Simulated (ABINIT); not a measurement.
**BN (P6_3/mmc): G0W0 on several meshes in ABINIT**

Aim: the GW shift of BN (P6_3/mmc) against the k mesh.

Main program and level: ABINIT 10.8.3; LDA and many-body steps on it, plane waves.

Most raw output is cut from this account.

**1. The starting structure**

It takes space group P6_3/mmc (No. 194, hexagonal). The conventional cell has a = 2.504 Å, b = 2.504 Å, c = 6.661 Å, α = 90.00°, β = 90.00°, γ = 120.00°. Nearest to B lie 3 N at 1.45 Å. Nearest to N lie 3 B at 1.45 Å. Farther neighbours and most contacts between anions are not listed.

The cell and positions come from the Crystallography Open Database and are kept as given unless a step says otherwise.

**2. Empty states on the mesh, 6×6×2 mesh, 934 bands**

This step: ABINIT 10.8.3; DFT, LDA, plane waves, norm-conserving pseudopotentials.

The sums over transitions need many empty states on a uniform mesh; this step solves for them.

Contents of run.abi:

```
acell 3*1.0 Angstrom
rprim 
  2.503989999987 0.000000000003 0.000000000000
  -1.251994999996 2.168518950810 0.000000000000
  0.000000000000 0.000000000000 6.661200000000
ntypat 2
znucl 5 7
natom 4
typat 1 1 2 2
xred 
  0.333333333333 0.666666666667 0.250000000000
  0.666666666667 0.333333333333 0.750000000000
  0.333333333333 0.666666666667 0.750000000000
  0.666666666667 0.333333333333 0.250000000000
pp_dirpath "pseudos"
pseudos "B.upf, N.upf"
ecut 36
ngkpt 6 6 2
nshiftk 1
shiftk 0 0 0
kptopt 1
chksymbreak 0
irdden 1
istwfk *1
nband 934
prtvol 0
optdriver 6
gwr_task "HDIAGO"
paral_kgb 0
occopt 1
indata_prefix "in"
outdata_prefix "out"
tmpdata_prefix "tmp"
```

On the command line:

```
> OMP_NUM_THREADS=1 mpirun -n 4 abinit run.abi > log
```

It took 64 s on 4 MPI ranks of Arm Neoverse V1, shared host; peak memory 1.7 GiB.

This step gave:

- gap: 4.124 eV
- k of the valence top: 0.3333, 0.3333, 0.5
- k of the conduction bottom: 0.5, 0, 0
- least direct gap: 4.532 eV
- k points computed: 14
- lowest point of the top converged band, above the valence top: 482.8216 eV

On this mesh the gap is 4.124 eV.

The density comes from a self-consistent run that is not shown.

**3. Screening, 6×6×2 mesh, 190 bands, screening to 203.5 eV**

The RPA dielectric matrix is built and inverted for each q.

This step: RPA screening on LDA, plane waves, norm-conserving pseudopotentials.

Changes to run.abi since step 2:

```diff
@@ -22,10 +22,11 @@
 chksymbreak 0
-irdden 1
 istwfk *1
-nband 934
-prtvol 0
-optdriver 6
-gwr_task "HDIAGO"
-paral_kgb 0
 occopt 1
+irdwfk 1
+optdriver 3
+nband 190
+ecuteps 7.48
+inclvkb 2
+awtr 1
+symchi 1
 indata_prefix "in"
```

The job ended after 63 s (4 MPI ranks; peak memory 0.94 GiB).

This step gave:

```
ε∞ with local fields, on this mesh, along the program's q direction : 4.362
the same without local fields                                       : 4.689
plasma frequency                                                    : 24.70 eV
plane waves in the screening matrix                                 : 225
```

Local fields lower ε∞ by 7 %. On a Γ-centred mesh this coarse the value itself is usually too large, while a short band sum pulls it down.

**4. 6×6×2**

The self-energy is evaluated for the states that the input lists, and the levels follow from it, in one-shot runs by the linearised quasiparticle equation.

This step: G0W0 on LDA, plane waves, norm-conserving pseudopotentials.

Changes to run.abi since step 3:

```diff
@@ -25,8 +25,23 @@
 irdwfk 1
-optdriver 3
+optdriver 4
 nband 190
+gwcalctyp 0
+ecutsigx 36
+symsigma 1
+nkptgw 5
+kptgw 
+  0.3333333333 0.3333333333 0.5000000000
+  0.5000000000 0.0000000000 0.0000000000
+  0.0000000000 0.0000000000 0.0000000000
+  0.0000000000 0.0000000000 0.5000000000
+  0.5000000000 0.0000000000 0.5000000000
+bdgw 
+  7 10
+  7 10
+  7 10
+  5 10
+  7 10
 ecuteps 7.48
-inclvkb 2
-awtr 1
-symchi 1
+irdscr 1
+ppmodel 1
 indata_prefix "in"
```

Wall time 53 s (4 MPI ranks); peak memory 1 GiB.

This step gave:

| Quantity | Value |
| --- | --- |
| G0W0 gap on the mesh | 5.735 eV |
| starting gap on the mesh | 4.124 eV |
| k of the valence top | 0.3333, 0.3333, 0.5 |
| k of the conduction bottom | 0.5, 0, 0 |
| Z at the valence top | 0.798 |
| Z at the conduction bottom | 0.834 |
| least direct G0W0 gap on the computed points | 6.186 eV |

The gap on the mesh goes from 4.12 eV to 5.74 eV, a correction of +1.61 eV.

**5. Empty states on the mesh, 3×3×2 mesh, 198 bands**

This step: DFT, LDA, plane waves, norm-conserving pseudopotentials.

Contents of run.abi:

```
acell 3*1.0 Angstrom
rprim 
  2.503989999987 0.000000000003 0.000000000000
  -1.251994999996 2.168518950810 0.000000000000
  0.000000000000 0.000000000000 6.661200000000
ntypat 2
znucl 5 7
natom 4
typat 1 1 2 2
xred 
  0.333333333333 0.666666666667 0.250000000000
  0.666666666667 0.333333333333 0.750000000000
  0.333333333333 0.666666666667 0.750000000000
  0.666666666667 0.333333333333 0.250000000000
pp_dirpath "pseudos"
pseudos "B.upf, N.upf"
ecut 36
ngkpt 3 3 2
nshiftk 1
shiftk 0 0 0
kptopt 1
chksymbreak 0
irdden 1
istwfk *1
nband 198
prtvol 0
optdriver 6
gwr_task "HDIAGO"
paral_kgb 0
occopt 1
indata_prefix "in"
outdata_prefix "out"
tmpdata_prefix "tmp"
```

The job ended after 27 s (4 MPI ranks; peak memory 1.6 GiB; 1.8 min of CPU time).

Numbers from this step:

* gap: 4.532 eV
* k of the valence top: 0.3333, 0.3333, 0.5
* k of the conduction bottom: 0.3333, 0.3333, 0.5
* least direct gap: 4.532 eV
* k points computed: 6
* lowest point of the top converged band, above the valence top: 157.4462 eV

On this mesh the gap is 4.532 eV.

**6. Screening, 3×3×2 mesh, 190 bands, screening to 203.5 eV**

This step: RPA screening on LDA, plane waves, norm-conserving pseudopotentials.

Changes to run.abi since step 5:

```diff
@@ -22,10 +22,11 @@
 chksymbreak 0
-irdden 1
 istwfk *1
-nband 198
-prtvol 0
-optdriver 6
-gwr_task "HDIAGO"
-paral_kgb 0
 occopt 1
+irdwfk 1
+optdriver 3
+nband 190
+ecuteps 7.48
+inclvkb 2
+awtr 1
+symchi 1
 indata_prefix "in"
```

Run time: 9.7 s. Hardware: 4 MPI ranks; peak memory 0.54 GiB.

This step gave:

- ε∞ with local fields, on this mesh, along the program's q direction: 4.883
- the same without local fields: 5.256
- plasma frequency: 24.70 eV
- plane waves in the screening matrix: 225

**7. 3×3×2**

This step: G0W0 on LDA, plane waves, norm-conserving pseudopotentials.

Changes to run.abi since step 6:

```diff
@@ -25,8 +25,19 @@
 irdwfk 1
-optdriver 3
+optdriver 4
 nband 190
+gwcalctyp 0
+ecutsigx 36
+symsigma 1
+nkptgw 3
+kptgw 
+  0.3333333333 0.3333333333 0.5000000000
+  0.0000000000 0.0000000000 0.0000000000
+  0.0000000000 0.0000000000 0.5000000000
+bdgw 
+  7 10
+  7 10
+  5 10
 ecuteps 7.48
-inclvkb 2
-awtr 1
-symchi 1
+irdscr 1
+ppmodel 1
 indata_prefix "in"
```

It took 13 s on 4 MPI ranks; peak memory 0.58 GiB.

This step gave:

| Quantity | Value |
| --- | --- |
| G0W0 gap on the points computed | 6.352 eV |
| starting gap on the mesh | 4.532 eV |
| k of the valence top | 0.3333, 0.3333, 0.5 |
| k of the conduction bottom | 0.3333, 0.3333, 0.5 |
| Z at the valence top | 0.807 |
| Z at the conduction bottom | 0.837 |
| least direct G0W0 gap on the computed points | 6.352 eV |

Against G0W0 in ABINIT (6×6×2 mesh, 190 bands, screening to 203.5 eV, Godby-Needs plasmon pole), the gap moves by +0.617 eV.

**8. The runs together**

Times are wall times on 4 MPI ranks of Arm Neoverse V1, shared host. The host was busy with other work, so they are no guide to cost. A run's time includes the screening step that it read.

```csv
run,mesh,bands,screening cutoff (eV),DFT gap (eV),gap on the mesh (eV),direct (eV),ε∞ used,time
6×6×2,6×6×2,190,203.5,4.124,5.735,6.186,4.36,1.9 min
3×3×2,3×3×2,190,203.5,4.532,6.352,6.352,4.88,23 s
```

**9. Results**

* 6×6×2: 5.735 eV
* 3×3×2: 6.352 eV
* known limits: not at the basis limit; coarse k mesh

**Reading.** 3×3×2: +0.617 eV against 6×6×2, +0.408 eV of it in the start. Bands and cutoff are finite, so the gap is not at the basis limit. The miss can reach some tenths of an eV and take either sign; the mesh is an error of its own. The 6×6×2 mesh is coarse for this cell, which bears on the long-range parts of exchange and screening.

[Paths, hosts, dates, memory and timing lines, banners, echoed tables and standing remarks are left out of the program output.]

[Logs are printed without paths, hosts, clocks, repeated set-up lines and the standing remarks that a program may print on its own settings, such as how far it seeks lower states.]

[Runs of the session that timed out or met a known fault of the program may be left out.]

[Hosts, paths, dates, database ids (printed as entryN), source tags and the programs' standing remarks are cut or masked in the printed files.]

[G0W0 gaps are taken among the corrected bands and points alone; a level outside them can change the order at an edge.]

[Where the unnamed code stands beside ABINIT at settings called matched, ABINIT's density can come from a denser mesh and the files from another edition; pairs whose starting gaps differed by over 0.03 eV were left out, so agreement reads better than it is.]
